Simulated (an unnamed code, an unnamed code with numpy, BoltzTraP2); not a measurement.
# Calculated records

```xyz
2
Lattice="0.000 2.826 2.826 2.826 0.000 2.826 2.826 2.826 0.000" Properties=species:S:1:pos:R:3 pbc="T T T" subject="What limits the mobility in MgS" method="DFT PBEsol, scalar-relativistic, plane waves, PAW" program="unnamed code and the unnamed code with numpy post-processing" settings_of_one_run="cutoff 420 eV, 8×8×8 k-mesh, fixed occupations" cost="3 runs, 28 s in all on 2 threads of Arm Neoverse V1, shared host (the runs of this entry)" notes="The continuum model cannot tell whether a carrier traps itself on a few atoms, as holes do in many halides and oxides. Two models stand side by side: the polaron model dresses the carrier and counts polar modes alone, while the relaxation-time model keeps the bare mass and adds acoustic and impurity scattering, so their mobilities need not agree. Hellwarth’s formula also reads low where kT is well under the phonon energy, by about 3kT/2ħω. These are closed-form models on parabolic, isotropic bands, good for trends. They leave out intervalley, optical deformation and piezoelectric scattering, so where polar coupling is weak the mobilities can be several times too high, for holes up to ten times. Semilocal functionals usually give gaps that are too small, and light masses that are too light along with them. Without spin–orbit coupling the valence top is threefold; the coupling would split off one band and change the heavy-hole masses." electron_polaron="α = 0.739, binding 39.2 meV, Hellwarth mobility (polar modes) 193 cm²/Vs at 300 K" hole_polaron="α = 2.52, binding 138 meV, Hellwarth mobility (polar modes) 6.4 cm²/Vs at 300 K" electron_mobility_model_300_k_1e17_cm_minus3="275 cm²/Vs" hole_mobility_model_300_k_1e17_cm_minus3="14.2 cm²/Vs" electron_hydrogenic_level="75.9 meV, effective-mass donor or acceptor, conductivity mass and static constant" electron_bohr_radius="14.2 Å" froehlich_estimate_of_the_gap_shift="-170.7 meV, zero-point, weak-coupling estimate"
Mg    0.000    0.000    0.000
S     1.413    1.413    1.413
```

[Launcher and loader lines and one remark on files are left out of these logs.]

[Logs are printed without paths, hosts, clocks, repeated set-up lines and the standing remarks that a program may print on its own settings, such as how far it seeks lower states.]

[Hosts, paths, dates, database ids (printed as entryN), source tags and the programs' standing remarks are cut or masked in the printed files.]
